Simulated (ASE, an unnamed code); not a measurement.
# Relaxing void in CaCrP2O7 (66 atoms)

How does void in CaCrP2O7 (66 atoms) relax, and what do bonds, charges and levels look like afterwards?

Method: Kohn-Sham DFT, revPBE, PAW (set soft_2), plane waves, in the unnamed code.

## 1. The structure

The cell holds 66 atoms: 6 Ca, 6 Cr, 12 P and 42 O. Its edges and angles: a = 12.624 Å, b = 12.998 Å, c = 6.916 Å, α = 83.1°, β = 88.4°, γ = 67.7°. It derives from CaCrP2O7 (P-1, COD entry), repeated 2×2×1. P-1 (COD entry) CaCrP2O7 (cell 6.312, 6.499, 6.916, 83.12, 88.37, 67.72), 2 x 2 x 1 conventional cells, the 2 Ca, 2 Cr, 4 P, 14 O nearest the centre removed; not relaxed, displaced by a Gaussian of 0.02 Å. Nearest the centre at fractional (0.524, 0.508, 0.525): O26 at 4.00 Å, O46 at 4.04 Å, O28 at 4.11 Å, O42 at 4.28 Å, O13 at 4.28 Å, O66 at 4.34 Å, P40 at 4.35 Å, O49 at 4.40 Å.

Limits known from the start: Without a Hubbard term or exact exchange, open shells on Cr are likely too delocalised.

## 2. Single point at the start

The forces at the start show how far the geometry lies from a minimum of this functional.

input.yaml

```yaml
crystal:
  lattice:
    - [12.624, 0.0, 0.0]
    - [4.92797, 12.0276, 0.0]
    - [0.19673, 0.81471, 6.86503]
  atoms:
    - { symbol: Ca, position: [0.35787, 0.13267, 0.3863] }
    - { symbol: Ca, position: [0.13976, 0.37086, 0.61633] }
    - { symbol: Cr, position: [0.13496, 0.05518, 0.15401], spin: 3.0 }
    - { symbol: P, position: [0.41337, 0.17892, 0.88415] }
    [... 56 atom lines left out ...]
    - { symbol: O, position: [0.53562, 0.87618, 0.92095] }
    - { symbol: O, position: [0.8219, 0.81249, 0.45555] }
    - { symbol: O, position: [0.80775, 0.98834, 0.23405] }
    - { symbol: O, position: [0.93593, 0.93119, 0.51613] }
    - { symbol: O, position: [0.83287, 0.79135, 0.87574] }
    - { symbol: O, position: [0.66941, 0.70212, 0.12704] }
magnetization:
  spin_polarized: true
kpoints:
  mp_grid: { grid: [1, 1, 2] }
hamiltonian:
  xc: revpbe
scf:
  occupations: { method: fermi_dirac, width: 0.025 }
output:
  forces: true
  stress: true
  populations: true
  dos:
    method: { smearing: { sigma: 0.08 } }
    de: 0.1
    projected: { site_lists: { Ca: [Ca], Cr: [Cr], O: [O], P: [P] } }
  eigenvalues: true
```

The run is started by

```bash
dft run input.yaml --threads 8 --pin off --max-ram 15872MiB --backend cpu --events-out ev --progress --plain --runs-dir out
```

Elapsed: 2.7 min, on 8 threads of Arm Neoverse V1, shared host; peak memory 5.2 GiB; 20 min of CPU time.

Numbers from this run:

* free energy: -64215.8258 eV
* free energy per atom: -972.9671 eV/atom
* SCF cycles: 63
* pressure: 4.72 GPa
* r.m.s. force component: 1.52 eV/Å
* longest force: 6.543 eV/Å
* Fermi energy: 4.557 eV
* levels partly filled by over 2 per cent: 11
* total moment: 18 μB
* absolute moment: 27.36 μB
* spilling of the projection: 0.01401

The r.m.s. force component of 1.5 eV/Å and the pressure of 4.7 GPa set the starting point.

Neighbours are counted within 2.02 Å (O-P), 3.08 Å (O-Ca), 2.27 Å (O-Cr), cutoffs set anew for this text.

Length of the force by element and coordination:

```csv
element,coordination,atoms,mean length of the force (eV/Å),spread,least,most
Ca,all,6,1.26,0.359,0.739,1.71
Ca,6,1,0.739,0,0.739,0.739
Ca,7,3,1.33,0.291,0.962,1.67
Ca,8,2,1.40,0.308,1.10,1.71
Cr,all,6,1.38,1.02,0.565,3.04
Cr,3,2,0.572,0.0064,0.565,0.578
Cr,4,4,1.78,1.03,0.742,3.04
O,all,42,2.12,1.33,0.414,6.54
O,2,16,1.63,0.938,0.480,3.60
O,3,26,2.42,1.44,0.414,6.54
P,all,12,3.57,1.08,2.35,5.73
P,3,3,4.27,0.705,3.61,5.25
P,4,9,3.33,1.09,2.35,5.73
```

## 3. Relaxation

The atoms are relaxed in the fixed cell, aiming at the force tolerance of the input.

input.yaml, the sections that differ from step 2:

```yaml
output:
  forces: true
relax:
  f_tol: 0.03
  max_steps: 104
# crystal, magnetization, kpoints, hamiltonian, scf: as in step 2
```

It took 22 min on 8 threads; peak memory 5.3 GiB.

Relaxation path (22 of 31):

```
step  energy less that of the first step (eV)  largest force component (eV/Å)
   1                                   0.0000                          6.2186
   2                                  -4.6305                          3.4578
   4                                  -9.5548                          1.2963
   5                                 -10.2472                          0.9972
   7                                 -11.0072                          0.5930
   8                                 -11.2105                          0.3664
  10                                 -11.4611                          0.4380
  11                                 -11.5991                          0.3323
  12                                 -11.7459                          0.3198
  14                                 -12.4992                          1.0466
  15                                 -12.7360                          1.6255
  17                                 -12.9520                          0.2709
  18                                 -12.9218                          0.5725
  20                                 -13.0380                          0.2347
  21                                 -12.9648                          0.3941
  22                                 -13.0633                          0.0976
  24                                 -13.0707                          0.0887
  25                                 -13.0758                          0.0747
  27                                 -13.0803                          0.0736
  28                                 -13.0818                          0.0489
  30                                 -13.0828                          0.0341
  31                                 -13.0832                          0.0255
```

Relaxation steps 18, 21, 29 were tried and not accepted.

The atoms that moved most (Å):

| atom | dx | dy | dz | length |
| --- | --- | --- | --- | --- |
| Ca1 | -0.099 | 1.304 | -1.188 | 1.767 |
| O13 | -0.100 | 1.198 | -0.951 | 1.533 |
| O48 | -1.156 | 0.394 | -0.071 | 1.224 |
| P40 | -0.873 | 0.118 | -0.207 | 0.905 |
| O7 | 0.681 | -0.534 | 0.183 | 0.885 |
| O15 | 0.616 | -0.348 | 0.117 | 0.717 |
| O46 | -0.266 | -0.215 | -0.614 | 0.702 |
| O14 | 0.452 | 0.350 | 0.380 | 0.687 |

The relaxation changed the energy by -198 meV/atom, and atoms moved by 0.53 Å r.m.s., 1.8 Å at most.

## 4. Structure statistics after relaxation

Bonds before and after, by the cutoffs listed below:

| pair | bonds before | bonds after | mean before (Å) | mean after (Å) | spread before (Å) | spread after (Å) |
| --- | --- | --- | --- | --- | --- | --- |
| O-P | 45 | 45 | 1.537 | 1.585 | 0.050 | 0.063 |

Density 2.54 g/cm³, 15.79 Å³ an atom.

g(r), total and by pair (bins of 0.2 Å):

| r (Å) | total | O-O | O-P | O-Ca | O-Cr | P-P | P-Ca |
| --- | --- | --- | --- | --- | --- | --- | --- |
| 1.50 | 2.31 | 0.00 | 9.95 | 0.00 | 0.00 | 0.00 | 0.00 |
| 1.70 | 1.21 | 0.00 | 4.63 | 0.00 | 1.18 | 0.00 | 0.00 |
| 1.90 | 0.41 | 0.00 | 0.23 | 0.00 | 3.05 | 0.00 | 0.00 |
| 2.10 | 0.79 | 0.00 | 0.00 | 0.35 | 6.46 | 0.00 | 0.00 |
| 2.30 | 0.46 | 0.00 | 0.00 | 3.34 | 0.62 | 0.00 | 0.00 |
| 2.50 | 2.24 | 4.22 | 0.00 | 3.50 | 1.11 | 0.00 | 0.00 |
| 2.70 | 0.68 | 1.17 | 0.00 | 1.56 | 0.21 | 0.00 | 0.00 |
| 2.90 | 0.79 | 1.40 | 0.00 | 0.80 | 0.39 | 1.30 | 1.32 |
| 3.10 | 1.17 | 1.63 | 0.59 | 0.50 | 0.00 | 2.50 | 3.05 |
| 3.30 | 1.10 | 1.20 | 0.99 | 0.47 | 0.30 | 0.00 | 1.04 |
| 3.50 | 1.44 | 1.04 | 1.94 | 0.80 | 1.35 | 0.45 | 4.68 |
| 3.70 | 1.15 | 0.79 | 1.62 | 0.96 | 1.08 | 0.00 | 2.07 |
| 3.90 | 0.89 | 0.43 | 1.25 | 1.29 | 0.65 | 1.49 | 2.29 |
| 4.10 | 1.06 | 0.70 | 1.66 | 1.45 | 1.05 | 1.33 | 1.03 |
| 4.30 | 1.12 | 0.74 | 1.43 | 1.52 | 1.77 | 1.85 | 0.63 |
| 4.50 | 1.11 | 0.93 | 0.90 | 1.30 | 2.45 | 1.70 | 0.28 |
| 4.70 | 1.04 | 1.32 | 0.59 | 0.97 | 1.27 | 0.25 | 1.03 |
| 4.90 | 0.98 | 1.41 | 0.42 | 1.09 | 0.62 | 0.71 | 0.49 |
| 5.10 | 1.02 | 1.20 | 0.75 | 1.20 | 1.02 | 0.66 | 0.68 |
| 5.30 | 0.98 | 1.14 | 0.96 | 1.00 | 0.77 | 0.42 | 0.21 |
| 5.50 | 0.99 | 1.10 | 1.11 | 0.82 | 0.44 | 0.58 | 0.77 |
| 5.70 | 0.83 | 0.74 | 1.09 | 1.02 | 0.61 | 1.58 | 0.53 |
| 5.90 | 1.03 | 1.05 | 1.20 | 0.85 | 0.85 | 1.64 | 1.33 |
| 6.10 | 0.83 | 0.76 | 1.04 | 0.80 | 0.70 | 0.61 | 1.08 |
| 6.30 | 1.04 | 1.02 | 1.35 | 0.63 | 0.75 | 1.74 | 1.46 |
| 6.50 | 1.16 | 0.96 | 1.29 | 0.54 | 1.71 | 1.64 | 1.64 |
| 6.70 | 1.02 | 0.94 | 1.00 | 1.13 | 1.14 | 1.03 | 0.90 |
| 6.90 | 1.12 | 1.14 | 0.90 | 1.04 | 1.11 | 2.29 | 0.48 |

Bonds by pair of elements; cutoffs follow the first minimum of g(r), held within bounds set by covalent radii, and pairs that aren't listed don't count as bonded (cutoffs were set anew for this text, so counts can differ from the run's own analysis):

```
pair A-B  cutoff (Å)  bonds  mean length (Å)  spread (Å)  shortest (Å)  B about A  A about B
     O-P        2.23     45             1.58       0.063          1.50       1.07       3.75
    O-Ca        2.83     34             2.49       0.174          2.19       0.81       5.67
    O-Cr        2.33     28             2.03       0.145          1.65      0.667       4.67
```

The cutoffs for O-Ca and O-Cr fall short of the minimum of g(r), so counts run low and odd coordinations can be artefacts.

How many atoms have how many bonded neighbours:

| element | mean | 2 | 3 | 4 | 5 | 6 | 7 |
| --- | --- | --- | --- | --- | --- | --- | --- |
| Ca | 5.67 | 0 | 0 | 0 | 3 | 2 | 1 |
| Cr | 4.67 | 0 | 0 | 2 | 4 | 0 | 0 |
| O | 2.55 | 21 | 19 | 2 | 0 | 0 | 0 |
| P | 3.75 | 0 | 3 | 9 | 0 | 0 | 0 |

Bond angles, per cent of each kind in bins of 5°:

```csv
angle (°),O-Ca-O,O-P-O,O-Cr-O,Ca-O-P,Cr-O-P
55–60,1.2,0.0,0.0,0.0,0.0
60–65,11.1,0.0,0.0,0.0,0.0
65–70,8.6,0.0,0.0,0.0,0.0
70–75,6.2,0.0,0.0,0.0,0.0
75–80,1.2,0.0,5.8,0.0,0.0
80–85,4.9,0.0,9.6,3.2,0.0
85–90,7.4,0.0,21.2,3.2,0.0
90–95,6.2,0.0,17.3,3.2,0.0
95–100,4.9,6.3,13.5,16.1,0.0
100–105,7.4,17.5,7.7,3.2,0.0
105–110,2.5,39.7,3.9,3.2,0.0
110–115,2.5,30.2,1.9,6.5,0.0
115–120,7.4,6.3,0.0,16.1,4.0
120–125,2.5,0.0,0.0,16.1,16.0
125–130,3.7,0.0,0.0,3.2,28.0
130–135,3.7,0.0,0.0,9.7,28.0
135–140,4.9,0.0,0.0,6.5,12.0
140–145,3.7,0.0,0.0,3.2,0.0
145–150,2.5,0.0,0.0,6.5,4.0
150–155,2.5,0.0,1.9,0.0,4.0
155–160,1.2,0.0,1.9,0.0,4.0
160–165,3.7,0.0,0.0,0.0,0.0
165–170,0.0,0.0,5.8,0.0,0.0
170–175,0.0,0.0,7.7,0.0,0.0
175–180,0.0,0.0,1.9,0.0,0.0
```

Bond angles (no mean is given where the spread exceeds 20°):

```csv
angle,count,mean (°),spread (°)
O-Ca-O,81,-,-
O-P-O,63,108,4.9
O-Cr-O,52,-,-
Ca-O-P,31,117,17.1
Cr-O-P,25,132,9.5
```

Oxygen atoms by the number of network formers (Si, P, Ge, B, Al, As, Ga) bound to them:

```
network formers bound to O  O atoms  per cent
                         0        3       7.1
                         1       33      78.6
                         2        6      14.3
```

Network units: each former by its oxygen neighbours and how many of them bridge to another former:

```csv
former,O neighbours,bridging O,atoms
P,3,1,3
P,4,1,9
```

Bond length by coordination (bonds to H left out):

| element | coordination | atoms | mean bond length (Å) |
| --- | --- | --- | --- |
| Ca | 5 | 3 | 2.49 |
| Ca | 6 | 2 | 2.47 |
| Ca | 7 | 1 | 2.52 |
| Cr | 4 | 2 | 2.02 |
| Cr | 5 | 4 | 2.04 |
| O | 2 | 21 | 1.82 |
| O | 3 | 19 | 2.08 |
| O | 4 | 2 | 2.24 |
| P | 3 | 3 | 1.66 |
| P | 4 | 9 | 1.57 |

Rings of the network by King's shortest-path rule, up to 12 atoms, one path for each pair of neighbours; H, halogens, alkali and alkaline-earth atoms are left out, and the last column divides by all other atoms, bonded or not:

| ring size (atoms) | rings | per network atom |
| --- | --- | --- |
| 6 | 2 | 0.033 |
| 8 | 5 | 0.083 |
| 10 | 2 | 0.033 |
| 12 | 6 | 0.1 |

Counting bonds to P alone, not to Cr, 14 % of the oxygens join two of these atoms and 79 % one; 7 % join none. The commonest P unit has 4 oxygens, 1 of them shared with other formers (9 of 12 atoms). Rings of 12 atoms are the most common (40 % of those counted); sizes run from 6 to 12, where the search stops.

## 5. Single point at the relaxed geometry

One more single point at the end of the walk gives the fuller output and checks the residual forces.

input.yaml

```yaml
crystal:
  lattice:
    - [12.624, 0.0, 0.0]
    - [4.92797, 12.0276, 0.0]
    - [0.19673, 0.81471, 6.86503]
  atoms:
    - { symbol: Ca, position: [0.30581, 0.2528, 0.2132] }
    - { symbol: Ca, position: [0.191, 0.36565, 0.62256] }
    - { symbol: Cr, position: [0.15296, 0.04053, 0.16442], spin: 3.0 }
    - { symbol: P, position: [0.4442, 0.1656, 0.86123] }
    [... 56 atom lines left out ...]
    - { symbol: O, position: [0.54252, 0.83615, 0.9307] }
    - { symbol: O, position: [0.80402, 0.81375, 0.44688] }
    - { symbol: O, position: [0.81236, 0.9578, 0.15995] }
    - { symbol: O, position: [0.89103, 0.95727, 0.49741] }
    - { symbol: O, position: [0.81848, 0.80363, 0.86637] }
    - { symbol: O, position: [0.69071, 0.71673, 0.1908] }
magnetization:
  spin_polarized: true
kpoints:
  mp_grid: { grid: [1, 1, 2] }
hamiltonian:
  xc: revpbe
scf:
  occupations: { method: fermi_dirac, width: 0.025 }
output:
  forces: true
  stress: true
  populations: true
  dos:
    method: { smearing: { sigma: 0.15 } }
    de: 0.1
    projected: { site_lists: { Ca: [Ca], Cr: [Cr], O: [O], P: [P] } }
  eigenvalues: true
  write_density: true
  write_potential: true
  volumetric_format: npy
  elf: true
```

Run time: 84 s. Hardware: 8 threads; peak memory 4.9 GiB; 10 min of CPU time.

The program notes that the exchange-correlation potential is rough where the density is thin.

The run gave:

| Item | Value |
| --- | --- |
| free energy | -64228.9090 eV |
| free energy per atom | -973.1653 eV/atom |
| SCF cycles | 29 |
| pressure | -1.247 GPa |
| r.m.s. force component | 0.00656 eV/Å |
| longest force | 0.02444 eV/Å |
| Fermi energy | 4.993 eV |
| levels partly filled by over 2 per cent | 7 |
| total moment | 18 μB |
| absolute moment | 19.32 μB |
| spilling of the projection | 0.01354 |

Löwdin charges by element (they lack the spilled electrons, 0.094 e an atom on average):

```
element  coordination  atoms  mean charge (e)  spread   least    most
     Ca           all      6             1.73  0.0233    1.69    1.77
     Cr           all      6             1.32  0.0227    1.28    1.35
      O           all     42           -0.832  0.0744  -0.952  -0.600
      P           all     12             1.90   0.389    1.21    2.14
```

Magnetic moments by element:

```csv
element,coordination,atoms,mean moment (μB),spread,least,most
Ca,all,6,0.004,0.0024,3.0e-4,0.008
Cr,all,6,2.30,0.502,1.61,2.79
O,all,42,-0.0018,0.0139,-0.0509,0.0423
P,all,12,0.0033,0.001,0.0015,0.0044
```

Density of states as counts of states in windows of 1 eV (from the Fermi level), total and the larger projections:

```
from (eV)  to (eV)  total up  total down   O p  Cr d  P p  O s
      -18      -17       1.8         1.3   0.0   0.2  0.0  2.7
      -17      -16       0.8         0.9   0.0   0.1  0.0  1.5
      -16      -13       0.0         0.0   0.0   0.0  0.0  0.0
      -13      -12       0.4         0.3   0.4   0.0  0.1  0.1
      -12      -11       4.6         4.7   5.3   0.1  1.0  1.2
      -11      -10       1.0         1.0   1.0   0.0  0.1  0.3
      -10       -9       4.6         4.3   5.2   0.2  0.3  1.6
       -9       -8       6.2         5.9   7.9   0.3  1.5  1.3
       -8       -7      14.6        14.4  20.5   0.9  4.3  2.3
       -7       -6      12.1        12.1  17.9   0.9  3.0  1.5
       -6       -5      18.4        16.5  29.1   1.8  1.6  0.7
       -5       -4      23.3        22.8  39.9   3.0  1.1  0.6
       -4       -3      27.5        28.7  50.3   3.3  0.8  0.4
       -3       -2      13.5        14.1  25.2   1.2  0.4  0.1
       -2       -1      12.9         4.2   5.6   8.4  1.4  0.1
       -1        0       7.8         0.0   2.3   4.9  0.1  0.1
        0        1       7.3         0.0   1.8   4.8  0.1  0.3
        1        2       3.9         9.5   2.2  10.0  0.2  0.4
        2        3       0.9        19.3   2.0  16.3  0.4  0.6
        3        4       5.5         5.9   1.2   1.0  2.7  0.8
        4        5      15.3        14.5   1.6   0.3  2.5  1.0
```

Between -26 and -18 eV lie 115 more states.

The stored curve holds about 396 of the 456 electrons; the rest, give or take the few that broadening carries across the Fermi level, lie in deeper levels below its range.

The levels nearest the highest filled one (over half full), pooled over k-points and spins:

| level less the highest filled one (eV) | occupation |
| --- | --- |
| -0.366 | 1 |
| -0.181 | 1 |
| -0.171 | 1 |
| -0.130 | 0.999 |
| -0.121 | 0.999 |
| 0 | 0.847 |
| 0.0546 | 0.385 |
| 0.0665 | 0.28 |
| 0.0741 | 0.223 |
| 0.0774 | 0.201 |
| 0.127 | 0.033 |
| 0.128 | 0.033 |

Mean Löwdin charges: Ca +1.73, Cr +1.32, O -0.83, P +1.90 e (they miss 1.4 % of the electrons, so they add up to more than the cell's charge). The cell holds a total moment of 18.0 μB; no search proves this magnetic order the lowest. Within 0.4 eV of the Fermi level the largest share is Cr d (66 % of the projected weight).

## 6. What came out

```
energy change in the relaxation : -198.2 meV/atom
r.m.s. displacement             : 0.533 Å
largest displacement            : 1.767 Å
free energy per atom            : -973.1653 eV/atom
density                         : 2.543 g/cm³
pressure                        : -1.247 GPa
r.m.s. force component          : 0.00656 eV/Å
wall time of the 3 DFT runs     : 26 min
```

In words: Relaxation lowers the energy by 198 meV/atom and moves atoms by 0.53 Å r.m.s.; the r.m.s. force component goes from 1.5 to 0.0066 eV/Å, the pressure goes from 4.7 to -1.2 GPa. First to last step the energy falls by 13.083 eV; the largest move, 1.77 Å, is that of Ca1. The O-P bonds go from 1.537 Å (spread 0.050) to 1.585 Å (spread 0.063). Counting bonds to P alone, not to Cr, 14 % of the oxygens join two of these atoms and 79 % one; 7 % join none. 7 levels are partly filled, by over 2 % (on the run's k-points): at this level the cell shows no clear gap. Levels of broken or missing bonds inside a gap of the host would look the same. The cell holds a total moment of 18.0 μB; no search proves this magnetic order the lowest.

Caveats: The run was spin polarised, started with 6 parallel moments, ending at 18.0 μB in the cell; that starting order needn't be the real material's, and it bears on forces, charges and levels.

[Logs are printed without paths, hosts, clocks, repeated set-up lines and the standing remarks that a program may print on its own settings, such as how far it seeks lower states.]

[Hosts, paths, dates, database ids (printed as entryN), source tags and the programs' standing remarks are cut or masked in the printed files.]
